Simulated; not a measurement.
# CaO (Fm-3m): Y_Ca, q = −1

One charge state (−1) of a substitutional impurity in CaO (Fm-3m), run in a cell of 54 host atoms with 1 Ca taken out and 1 Y put in.

Calculated with an electronic-structure code; plane-wave PAW DFT, r2SCAN; relaxation and single points of a defect supercell at fixed charge in a uniform background.

**1. The structure**

The cell holds 54 atoms: 26 Ca, 27 O and 1 Y. Cell: a = 10.173 Å, b = 10.173 Å, c = 10.173 Å, α = 60.0°, β = 60.0°, γ = 60.0°. It derives from CaO (space group Fm-3m). Nearest the centre at fractional (0.667, 0.667, 0.333): Y51 at 0.00 Å, O28 at 2.40 Å, O44 at 2.40 Å, O32 at 2.40 Å, O34 at 2.40 Å, O46 at 2.40 Å, O50 at 2.40 Å, Ca21 at 3.39 Å. The cell carries charge −1.

Structure file:

```xyz
54
Lattice="0.0000 7.1931 7.1931 7.1931 0.0000 7.1931 7.1931 7.1931 0.0000" Properties=species:S:1:pos:R:3 pbc="T T T"
Ca    0.0000    0.0000    0.0000
O     2.3977    2.3977    2.3977
Ca    2.3977    2.3977    0.0000
O     4.7954    4.7954    2.3977
Ca    4.7954    4.7954    0.0000
O     7.1931    7.1931    2.3977
Ca    2.3977    0.0000    2.3977
O     4.7954    2.3977    4.7954
Ca    4.7954    2.3977    2.3977
O     7.1931    4.7954    4.7954
Ca    7.1931    4.7954    2.3977
O     9.5908    7.1931    4.7954
Ca    4.7954    0.0000    4.7954
O     7.1931    2.3977    7.1931
Ca    7.1931    2.3977    4.7954
O     9.5908    4.7954    7.1931
Ca    9.5908    4.7954    4.7954
O    11.9885    7.1931    7.1931
Ca    0.0000    2.3977    2.3977
O     2.3977    4.7954    4.7954
Ca    2.3977    4.7954    2.3977
O     4.7954    7.1931    4.7954
Ca    4.7954    7.1931    2.3977
O     7.1931    9.5908    4.7954
Ca    2.3977    2.3977    4.7954
O     4.7954    4.7954    7.1931
Ca    4.7954    4.7954    4.7954
O     7.1931    7.1931    7.1931
Ca    7.1931    7.1931    4.7954
O     9.5908    9.5908    7.1931
Ca    4.7954    2.3977    7.1931
O     7.1931    4.7954    9.5908
Ca    7.1931    4.7954    7.1931
O     9.5908    7.1931    9.5908
Ca    9.5908    7.1931    7.1931
O    11.9885    9.5908    9.5908
Ca    0.0000    4.7954    4.7954
O     2.3977    7.1931    7.1931
Ca    2.3977    7.1931    4.7954
O     4.7954    9.5908    7.1931
Ca    4.7954    9.5908    4.7954
O     7.1931   11.9885    7.1931
Ca    2.3977    4.7954    7.1931
O     4.7954    7.1931    9.5908
Ca    4.7954    7.1931    7.1931
O     7.1931    9.5908    9.5908
Ca    7.1931    9.5908    7.1931
O     9.5908   11.9885    9.5908
Ca    4.7954    4.7954    9.5908
O     7.1931    7.1931   11.9885
Y     7.1931    7.1931    9.5908
O     9.5908    9.5908   11.9885
Ca    9.5908    9.5908    9.5908
O    11.9885   11.9885   11.9885
```

Known beforehand: the electronic dielectric constant, 3.85, and the static one, 16.67, computed on the host (DFPT, PBEsol, on the r2SCAN cell), and a cell off the functional's own equilibrium shifts the ionic part.

The cell's shortest repeat is 10.2 Å.

The total moment is held at 2 μB.

**2. Geometry, r2SCAN**

Random displacements of about 0.05 Å break the site symmetry at the start, so that the relaxation can reach a distorted minimum if there is one. Forces are taken at one point at (¼, ¼, ¼). The cell holds 1 electron more than the neutral one, with a uniform background that keeps it neutral on the whole. The moment is locked at 2 μB to get this spin state; other moments, where tried, are runs of their own.

The input, qm1_M2.relax/input.yaml:

```yaml
crystal:
  lattice:
    - [0.0, 2.39769239, 2.39769239]
    - [2.39769239, 0.0, 2.39769239]
    - [2.39769239, 2.39769239, 0.0]
  atoms:
    - { symbol: Ca, position: [0.0, 0.0, 0.0] }
    - { symbol: O, position: [0.5, 0.5, 0.5] }
  supercell: [3, 3, 3]
  defects: [{ substitution: { at: 50, symbol: "Y" } }]
total_charge: -1
basis:
  ecutwfc: 500
  xc_grid: 2
hamiltonian:
  xc: r2scan
  pseudopotentials: { kind: paw, paw: { folder: soft_1 } }
kpoints:
  mp_grid: { grid: [1, 1, 1], shift: [0.25, 0.25, 0.25] }
magnetization:
  spin_polarized: true
  initial_magnetization: 2
  spin_locking: { lock_magnetization: hard }
scf:
  occupations: { method: fixed }
  max_iter: 100
output:
  forces: true
  charged_corrections: { epsilon: 3.85, static_epsilon: 16.67 }
relax:
  f_tol: 0.02
  max_steps: 80
  random_displacement: { amplitude: 0.05, seed: 7271 }
checkpoint:
  write: "../qm1_M2.relax.run"
  compress: false
  write_wavefunctions: true
  write_every: 100000
```

On the command line:

```bash
$ dft run input.yaml --threads 4 --pin off --max-ram 7536MiB --backend cpu --events-out ev --progress --plain --runs-dir out
```

Numbers of over 12 decimals in the logs are rounded to 6 here.

The log of the run:

```text
[... repeated set-up lines and file paths are left out, and long positions are rounded to six places ...]
Warning: This run holds its total moment fixed (magnetization.spin_locking.lock_magnetization: hard) and mixes its density by anderson or broyden (scf.mixing.algorithm, typed or taken by auto). [...]
Engine: dft, aarch64-unknown-linux-gnu
Pseudopotentials: kind: paw
Pseudopotential: Ca, paw, valence charge 10, recommended cutoff 500 eV (meta_gga), soft_1/Ca.paw
Pseudopotential: O, paw, valence charge 6, recommended cutoff 500 eV (meta_gga), soft_1/O.paw
Pseudopotential: Y, paw, valence charge 11, recommended cutoff 500 eV (meta_gga), soft_1/Y.paw
Functional definition: r2SCAN
  parameter k0 = 0.174
  parameter k1 = 0.065
  parameter a1 = 4.9479
  exchange = r2scan_x(k0 = k0, k1 = k1, a1 = a1)
  correlation = r2scan_c
Crystal: 54 atoms, lattice volume = 744.345 Å³
Basis set: ecut = 500 eV, 18883 PW (Γ), exchange–correlation on 150×150×150 points (8 copies of the dense FFT grid, shifted against one another)
Bands: 272, of which v1, the nominal top of the filled ones, is band 217 counted from 1 (216 counted from 0)
Symmetry: 1 space group operations
k-points: 1
Non-local potential: Ca, projectors of the file, l = 0: 3, l = 1: 2, l = 2: 2
Non-local potential: O, projectors of the file, l = 0: 2, l = 1: 2, l = 2: 1
Non-local potential: Y, projectors of the file, l = 0: 3, l = 1: 2, l = 2: 2, l = 3: 1
PAW form: soft (Blöchl's): semilocal exchange-correlation on the pseudo side does not see the compensation charge
PAW frozen core: Ca, regenerated for the run's functional (the file was generated under x = pbe(κ = 0.804, μ = 0.219515), c = pbe(β = 0.066725))
PAW frozen core: O, regenerated for the run's functional (the file was generated under x = pbe(κ = 0.804, μ = 0.219515), c = pbe(β = 0.066725))
PAW frozen core: Y, regenerated for the run's functional (the file was generated under x = pbe(κ = 0.804, μ = 0.219515), c = pbe(β = 0.066725))
PAW one-centre angular grid: Ca, 302 points (default); XC on 160 Gauss nodes
PAW one-centre angular grid: O, 302 points (default); XC on 160 Gauss nodes
PAW one-centre angular grid: Y, 590 points (default); XC on 160 Gauss nodes
Initial density: superposition of atomic densities (chi_scale 0.1, normalization cell, long waves kept (reshape's long-wave potential 0.04 eV rms))
Starting moments: Σ|m| = 2 μB on 54 of 54 sites
Initial wavefunctions: pseudopotential atomic-orbital guess
Functional: x = r2scan, c = r2scan; τ floored in thin density (d = 2e-4 eV/Å³)
SCF iter   1: F=—  HF=-66669.113145 eV  |F-HF|=—  |Δ(HF+E_count)|=         —  Δρ=4.57e-2 (↑4.57e-2 ↓4.42e-2)  dr2=5.20e1  dr2_τ=3.08e-1  dr2_m=3.05e-2  M=2.000 μB ∫|m|=2.003 μB  β_m=1.20  ethr=3.10e-3  ⟨swp⟩=10.0  Hψ=2615  notcnv=0  defer=102
preconditioner: auto → Resta (q_TF=auto, 2.494 Å⁻¹)  ε∞=3.1  [insulator: Δε(μ)=0.008 eV  Ē_g=18.096 eV  n_scr=180 (ndim 8)  ℏωp=26.5 eV  f_vac=0.000  ε∞_Penn≈3.1]
spin=Collinear: Resta preconditioning applied to the charge; magnetization (m = ρ↑ − ρ↓) channel mixes plain (no charge-response kernel on spin).
SCF iter   2: F=—  HF=-66663.534001 eV  |F-HF|=—  |Δ(HF+E_count)|=    5.58e0  Δρ=1.85e-2 (↑1.84e-2 ↓1.85e-2)  dr2=1.03e1  dr2_τ=2.18e-1  dr2_m=2.33e-3  M=2.000 μB ∫|m|=2.036 μB  β_m=1.20  ethr=3.10e-3  ⟨swp⟩=4.0  Hψ=1124  notcnv=0  defer=101  κ⁻¹=1.0e0(r=1)
SCF iter   3: F=—  HF=-66663.425513 eV  |F-HF|=—  |Δ(HF+E_count)|=   1.08e-1  Δρ=1.14e-2 (↑1.14e-2 ↓1.14e-2)  dr2=4.19e0  dr2_τ=4.71e-2  dr2_m=1.91e-3  M=2.000 μB ∫|m|=2.102 μB  β_m=1.20  ethr=2.38e-3  ⟨swp⟩=4.0  Hψ=966  notcnv=0  defer=101  κ⁻¹=3.6e-2(r=2)
SCF iter   4: F=—  HF=-66664.688077 eV  |F-HF|=—  |Δ(HF+E_count)|=    1.26e0  Δρ=4.99e-3 (↑4.94e-3 ↓4.99e-3)  dr2=7.58e-1  dr2_τ=9.28e-3  dr2_m=3.04e-4  M=2.000 μB ∫|m|=2.187 μB  β_m=1.20  ethr=9.65e-4  ⟨swp⟩=3.0  Hψ=844  notcnv=0  defer=102  κ⁻¹=7.0e-3(r=3)
SCF iter   5: F=—  HF=-66664.877003 eV  |F-HF|=—  |Δ(HF+E_count)|=   1.89e-1  Δρ=2.72e-3 (↑2.63e-3 ↓2.72e-3)  dr2=1.26e-1  dr2_τ=3.56e-3  dr2_m=1.32e-3  M=2.000 μB ∫|m|=2.200 μB  β_m=1.20  ethr=1.75e-4  ⟨swp⟩=3.5  Hψ=896  notcnv=0  defer=105  κ⁻¹=3.2e-3(r=4)
SCF iter   6: F=—  HF=-66664.922094 eV  |F-HF|=—  |Δ(HF+E_count)|=   4.51e-2  Δρ=1.40e-3 (↑1.40e-3 ↓1.37e-3)  dr2=4.04e-2  dr2_τ=7.81e-4  dr2_m=7.75e-5  M=2.000 μB ∫|m|=2.212 μB  β_m=1.20  ethr=2.90e-5  ⟨swp⟩=4.5  Hψ=872  notcnv=0  defer=106  κ⁻¹=2.1e-4(r=5)
SCF iter   7: F=—  HF=-66664.931217 eV  |F-HF|=—  |Δ(HF+E_count)|=   9.12e-3  Δρ=5.74e-4 (↑5.74e-4 ↓5.45e-4)  dr2=8.92e-3  dr2_τ=2.19e-4  dr2_m=2.69e-4  M=2.000 μB ∫|m|=2.212 μB  β_m=1.20  ethr=9.30e-6  ⟨swp⟩=5.5  Hψ=941  notcnv=0  defer=106  κ⁻¹=7.5e-5(r=6)
SCF iter   8: F=—  HF=-66664.935105 eV  |F-HF|=—  |Δ(HF+E_count)|=   3.89e-3  Δρ=2.09e-4 (↑2.09e-4 ↓1.84e-4)  dr2=1.03e-3  dr2_τ=3.03e-5  dr2_m=3.45e-5  M=2.000 μB ∫|m|=2.206 μB  β_m=1.20  ethr=2.06e-6  ⟨swp⟩=3.0  Hψ=911  notcnv=0  defer=106  κ⁻¹=2.0e-5(r=7)
SCF iter   9: F=—  HF=-66664.935437 eV  |F-HF|=—  |Δ(HF+E_count)|=   3.32e-4  Δρ=1.33e-4 (↑1.33e-4 ↓1.33e-4)  dr2=1.88e-4  dr2_τ=1.25e-5  dr2_m=9.40e-7  M=2.000 μB ∫|m|=2.204 μB  β_m=1.20  ethr=2.36e-7  ⟨swp⟩=3.0  Hψ=940  notcnv=0  defer=106  κ⁻¹=2.4e-6(r=8)
SCF iter  10: F=—  HF=-66664.935693 eV  |F-HF|=—  |Δ(HF+E_count)|=   2.57e-4  Δρ=6.49e-5 (↑6.49e-5 ↓6.35e-5)  dr2=4.66e-5  dr2_τ=2.82e-6  dr2_m=4.54e-7  M=2.000 μB ∫|m|=2.203 μB  β_m=1.20  ethr=4.34e-8  ⟨swp⟩=2.5  Hψ=829  notcnv=0  defer=106  κ⁻¹=7.5e-6(r=8)
SCF iter  11: F=-66664.935757 eV  HF=-66664.935756 eV  |F-HF|=8.05e-7  |Δ(HF+E_count)|=   6.26e-5  Δρ=1.67e-5 (↑1.66e-5 ↓1.67e-5)  dr2=5.55e-6  dr2_τ=9.42e-8  dr2_m=2.14e-8  M=2.000 μB ∫|m|=2.202 μB  ethr=2.30e-9  ⟨swp⟩=2.0  Hψ=1449  notcnv=0
SCF 1 converged in 11 iterations: F = -66664.935757 eV  dr2 = 5.55e-6
  greatest PAW one-centre occupation: 0.996 electrons in one spin orbital (limit 2), on the Y atom at site 50 (counted from 0), in its partial waves of l = 0
relax step   1: F+E_penalty+E_count = -66664.93575662 eV  Δ(F+E_penalty+E_count) = +0.000e0 eV  max|allowed force component| = 7.093e-1 eV/Å  Δτ_max = 0.0000 Å  (11 SCF iters, dr2 threshold 1.00e-5 eV, accepted)
[... the SCF cycles and remarks between the steps are left out from here to the last step ...]
relax step   2: F+E_penalty+E_count = -66664.90436115 eV  Δ(F+E_penalty+E_count) = +3.140e-2 eV  max|allowed force component| = 9.057e-1 eV/Å  Δτ_max = 0.1453 Å  (12 SCF iters, dr2 threshold 3.14e-5 eV, rejected (line search))
[...]
SCF iter   3: F=—  HF=-66665.507843 eV  |F-HF|=—  |Δ(HF+E_count)|=   4.73e-5  Δρ=4.43e-5 (↑4.43e-5 ↓4.35e-5)  dr2=5.41e-5  dr2_τ=8.17e-7  dr2_m=2.16e-8  M=2.000 μB ∫|m|=2.234 μB  β_m=1.20  ethr=4.19e-8  ⟨swp⟩=2.0  Hψ=747  notcnv=0  defer=96  κ⁻¹=3.8e-2(r=2)
SCF iter   4: F=—  HF=-66665.509319 eV  |F-HF|=—  |Δ(HF+E_count)|=   1.48e-3  Δρ=1.91e-5 (↑1.71e-5 ↓1.91e-5)  dr2=6.59e-6  dr2_τ=1.71e-7  dr2_m=5.03e-8  M=2.000 μB ∫|m|=2.234 μB  β_m=1.20  ethr=1.25e-8  ⟨swp⟩=2.0  Hψ=819  notcnv=0  defer=96  κ⁻¹=2.8e-3(r=3)
SCF iter   5: F=—  HF=-66665.509320 eV  |F-HF|=—  |Δ(HF+E_count)|=   1.21e-6  Δρ=8.06e-6 (↑7.80e-6 ↓8.06e-6)  dr2=1.45e-6  dr2_τ=3.67e-8  dr2_m=1.77e-8  M=2.000 μB ∫|m|=2.234 μB  β_m=1.20  ethr=1.52e-9  ⟨swp⟩=2.0  Hψ=859  notcnv=0  defer=96  κ⁻¹=3.9e-4(r=4)
SCF iter   6: F=—  HF=-66665.509320 eV  |F-HF|=—  |Δ(HF+E_count)|=   7.45e-8  Δρ=3.77e-6 (↑3.65e-6 ↓3.77e-6)  dr2=4.37e-7  dr2_τ=7.23e-9  dr2_m=1.92e-9  M=2.000 μB ∫|m|=2.234 μB  β_m=1.20  ethr=3.34e-10  ⟨swp⟩=2.0  Hψ=879  notcnv=0  defer=96  κ⁻¹=7.6e-5(r=5)
SCF iter   7: F=—  HF=-66665.509320 eV  |F-HF|=—  |Δ(HF+E_count)|=   1.85e-8  Δρ=1.62e-6 (↑1.43e-6 ↓1.62e-6)  dr2=5.38e-8  dr2_τ=1.29e-9  dr2_m=3.54e-9  M=2.000 μB ∫|m|=2.234 μB  β_m=1.20  ethr=2.30e-11  ⟨swp⟩=2.0  Hψ=1514  notcnv=0  κ⁻¹=3.9e-5(r=6)
SCF iter   8: F=—  HF=-66665.509320 eV  |F-HF|=—  |Δ(HF+E_count)|=   2.13e-8  Δρ=9.81e-7 (↑9.81e-7 ↓8.53e-7)  dr2=2.05e-8  dr2_τ=4.15e-10  dr2_m=9.27e-10  M=2.000 μB ∫|m|=2.234 μB  β_m=1.20  ethr=1.24e-11  ⟨swp⟩=3.0  Hψ=1417  notcnv=0  κ⁻¹=5.2e-6(r=7)
SCF iter   9: F=-66665.509320 eV  HF=-66665.509320 eV  |F-HF|=1.89e-10  |Δ(HF+E_count)|=   5.89e-9  Δρ=6.36e-7 (↑6.36e-7 ↓5.49e-7)  dr2=7.67e-9  dr2_τ=1.86e-10  dr2_m=1.44e-10  M=2.000 μB ∫|m|=2.234 μB  ethr=4.73e-12  ⟨swp⟩=3.0  Hψ=1234  notcnv=0
SCF 7 converged in 9 iterations: F = -66665.509320 eV  dr2 = 7.67e-9
relax step   7: F+E_penalty+E_count = -66665.50932046 eV  Δ(F+E_penalty+E_count) = -7.046e-4 eV  max|allowed force component| = 5.072e-3 eV/Å  Δτ_max = 0.0028 Å  (9 SCF iters, accepted)
NSCF: frozen V_eff on 1 k-points
the band table was solved once a step of the walk had ended and its energy, with any forces and stress, was formed, with the checks that follow a solve (2495 applications of the Hamiltonian). They found nothing against the state; [...]
iter 1 solved again at ethr=1.76e-12 eV; its pass at ethr=3.10e-3 eV (dr2=7.64e-9 eV) is discarded
SCF iter   1: F=—  HF=-66665.509320 eV  |F-HF|=—  |Δ(HF+E_count)|=         —  Δρ=6.36e-7 (↑6.36e-7 ↓5.50e-7)  dr2=7.67e-9  dr2_τ=1.86e-10  dr2_m=1.48e-10  M=2.000 μB ∫|m|=2.234 μB  β_m=1.20  ethr=1.76e-12  ⟨swp⟩=2.0  Hψ=1846  notcnv=0
SCF iter   2: F=-66665.509320 eV  HF=-66665.509320 eV  |F-HF|=1.31e-10  |Δ(HF+E_count)|=   1.27e-9  Δρ=4.90e-7 (↑4.90e-7 ↓4.29e-7)  dr2=5.51e-9  dr2_τ=8.85e-11  dr2_m=3.65e-11  M=2.000 μB ∫|m|=2.234 μB  ethr=1.76e-12  ⟨swp⟩=2.0  Hψ=984  notcnv=0
SCF 8 converged in 2 iterations: F = -66665.509320 eV  dr2 = 5.51e-9
NSCF: frozen V_eff on 1 k-points
the band table was solved once a step of the walk had ended and its energy, with any forces and stress, was formed, with the checks that follow a solve (1746 applications of the Hamiltonian). They found nothing against the state; [...]
SCF converged after 2 iterations
Stability not checked: this state was not tested for a lower state beside it, because the mixer in use, unlike msr1, does not test its closes by its own steps (another_mixer; see scf.mixing.algorithm and scf.lower_state_search)
Magnetization: 2.0000 μB (218.0000 up, 216.0000 down)
Absolute magnetization: 2.2366 μB (∫|ρ↑−ρ↓|, with the PAW one-centre terms)
Spin contamination: 0.0013 ħ² per cell (⟨S²⟩ above its minimum at these occupations)
Per-site moments (μB) at R_I (Å): [(0.029318, 0.986883), (-0.00162418, 0.986849), (0.018752, 0.988053), [... 51 left out ...]
Free energy (F): -66665.509320 eV
Harris-Foulkes:  -66665.509320 eV  (|F-HF|=1.31e-10)
Internal energy: -66665.509320 eV  (E = F + TS)
E sigma→0 (E₀):  -66665.509320 eV
Fermi energy:    12.038747 (↑ 12.038747, ↓ 7.424987) eV
--- Per-component energies (eV) ---
  E_band       = -2977.051729
  E_kinetic    = 11608.629375
  E_local      = -23801.693311  (includes V_loc(G=0)·N_el)
  E_nonlocal   = 3753.154272
  E_hartree    = 7902.970324
  E_xc         = -5461.879598
  E_vxc        = -7760.842302  (∫ρ·V_xc dr)
  E_paw        = -29928.320486  (= ΣΔE_a)
  E_vpaw       = -3057.073587  (= ΣTr[D̂ρ^β])
  E_aug_tail   = 0.007198  (compensation charges beyond the density's cutoff)
  E_vtau       = 474.825960  (kinetic-family band-sum trace: ∫τ·v_τ [+ j·A + Jᵃ·Aᵃ] dr)
  E_ewald      = -30731.623426
  E_core_change = -6.753667  (= ΣΔE_core)
  E_smearing   = -0.000000  (= −TS)
  E_closure    = -0.000000  (closes the sum)
  E_deformation_potential = -19.450700  (in the stress; not in F)
  Σ components = -66665.509320   (vs F -66665.509320, Δ=0.00e0)
--- Forces (eV/Å), atoms counted from 1 ---
  atom   1  Ca    -0.00013540     0.00031369    -0.00241713
  atom   2  O     -0.00112352     0.00173478    -0.00027782
  [... 25 atoms left out ...]
  atom  28  O     -0.00430118    -0.00021015    -0.00377465
  [... 3 atoms left out ...]
  atom  32  O      0.00205683     0.00451146     0.00035672
  atom  33  Ca    -0.00043949     0.00301898    -0.00171967
  atom  34  O      0.00000202    -0.00166705     0.00359209
  atom  35  Ca    -0.00171795     0.00173806     0.00060454
  [... 8 atoms left out ...]
  atom  44  O     -0.00170147     0.00190581    -0.00378699
  atom  45  Ca     0.00272792    -0.00116623     0.00130378
  atom  46  O     -0.00379518    -0.00404892    -0.00049650
  [... 3 atoms left out ...]
  atom  50  O      0.00465801     0.00012196     0.00366405
  atom  51  Y     -0.00102338    -0.00020509     0.00021375
  [... 3 atoms left out ...]
  max |Σ_I F_I| component: 2.25e-2 eV/Å
--- Charged-cell corrections in eV (Makov–Payne, q = -1.000 e, ε = 16.670) ---
  F (periodic)     = -66665.509320  (uncorrected; the corrections below are reported, never added to it)
  E_corr1          = +0.137647  (monopole, q²α_M/2εL)
  F Makov-Payne    = -66665.371673  (F + E_corr1; no measured alignment; for a localised charge, not one spread in a band: unchecked)
  no potential alignment in this run, which stands beside a crystal: run the host's input off dft write-host-input, and read the two finished runs by dft place-levels (neither reads a slab, a wire or a sheet, whose cell leaves a vacuum)
--- Band table (eV) ---
  k-point 0 ↑: bands = ["-33.2275", "-31.4174", "-31.3761", "-31.3622", [... 264 left out ...] "15.9284", "15.9877", "15.9888", "15.9907"]
  k-point 0 ↓: bands = ["-33.1095", "-31.3789", "-31.3367", "-31.3220", [... 264 left out ...] "16.0140", "16.0430", "16.0591", "16.0601"]
--- Relaxed structure (7 steps of the walk, 6 accepted, 0 SCFs on fresh bases) ---
  F+E_penalty+E_count = -66665.50932046 eV   max|allowed force component| = 5.072e-3 eV/Å
  atoms:
    - { symbol: Ca, position: [0.000287, -2.7549635147858736e-5, 0.000216] }
    - { symbol: O, position: [0.166935, 0.166760, 0.165992] }
    [... 25 atoms left out ...]
    - { symbol: O, position: [0.504320, 0.504204, 0.494911] }
    [... 3 atoms left out ...]
    - { symbol: O, position: [0.504241, 0.828191, 0.170610] }
    - { symbol: Ca, position: [0.331082, 0.667151, 0.333760] }
    - { symbol: O, position: [0.505111, 0.828849, 0.495857] }
    - { symbol: Ca, position: [0.332149, 0.666549, 0.667841] }
    [... 8 atoms left out ...]
    - { symbol: O, position: [0.828427, 0.504182, 0.170685] }
    - { symbol: Ca, position: [0.667417, 0.330742, 0.333844] }
    - { symbol: O, position: [0.829307, 0.504832, 0.495913] }
    [... 3 atoms left out ...]
    - { symbol: O, position: [0.829249, 0.828799, 0.171607] }
    - { symbol: Y, position: [0.666770, 0.666511, 0.333272] }
    [... 3 atoms left out ...]
```

Run time: 5.6 min. Hardware: 4 threads of Arm Neoverse V1, shared host; peak memory 3.2 GiB.

Relaxation path:

```
step  energy less that of the first step (eV)  largest force component (eV/Å)
   1                                   0.0000                          0.7093
   2                                   0.0314                          0.9057
   3                                  -0.5450                          0.1703
   4                                  -0.5670                          0.0941
   5                                  -0.5690                          0.0912
   6                                  -0.5729                          0.0336
   7                                  -0.5736                          0.0051
```

Relaxation step 2 was tried and not accepted.

The atoms that moved most (Å, from the sites as typed, ahead of the random displacement):

```
atom      dx      dy      dz  length
 O28  -0.005  -0.006   0.062   0.062
 O50   0.005   0.006  -0.062   0.062
 O44   0.061  -0.007  -0.005   0.061
 O34  -0.060   0.007   0.005   0.061
 O46   0.007  -0.059   0.006   0.059
 O32  -0.007   0.059  -0.006   0.059
Ca39   0.013  -0.009   0.013   0.021
Ca45  -0.013   0.009  -0.013   0.020
```

The largest force component ends at 0.0051 eV/Å, within the tolerance of 0.02 eV/Å. The energy fell by 0.57 eV, counted from the randomly displaced start.

Neighbours of Y51 at the end:

```
atom  distance (Å)
 O28         2.336
 O50         2.336
 O44         2.337
 O34         2.337
 O46         2.339
 O32         2.339
Ca21         3.402
 Ca9         3.402
Ca47         3.403
Ca37         3.403
Ca35         3.404
Ca13         3.404
Ca53         3.409
Ca49         3.409
Ca15         3.409
Ca33         3.409
```

(Continued in part 2 of 2.)

[Logs are printed without paths, hosts, clocks, repeated set-up lines and the standing remarks that a program may print on its own settings, such as how far it seeks lower states.]

[Hosts, paths, dates, database ids (printed as entryN), source tags and the programs' standing remarks are cut or masked in the printed files.]

[A defect's name tells the site on which it was built; relaxed atoms can leave that site.]

[For some hosts the program warned that the k-mesh of the response run may be too coarse for force constants and the static dielectric constant; such warnings are not shown here.]
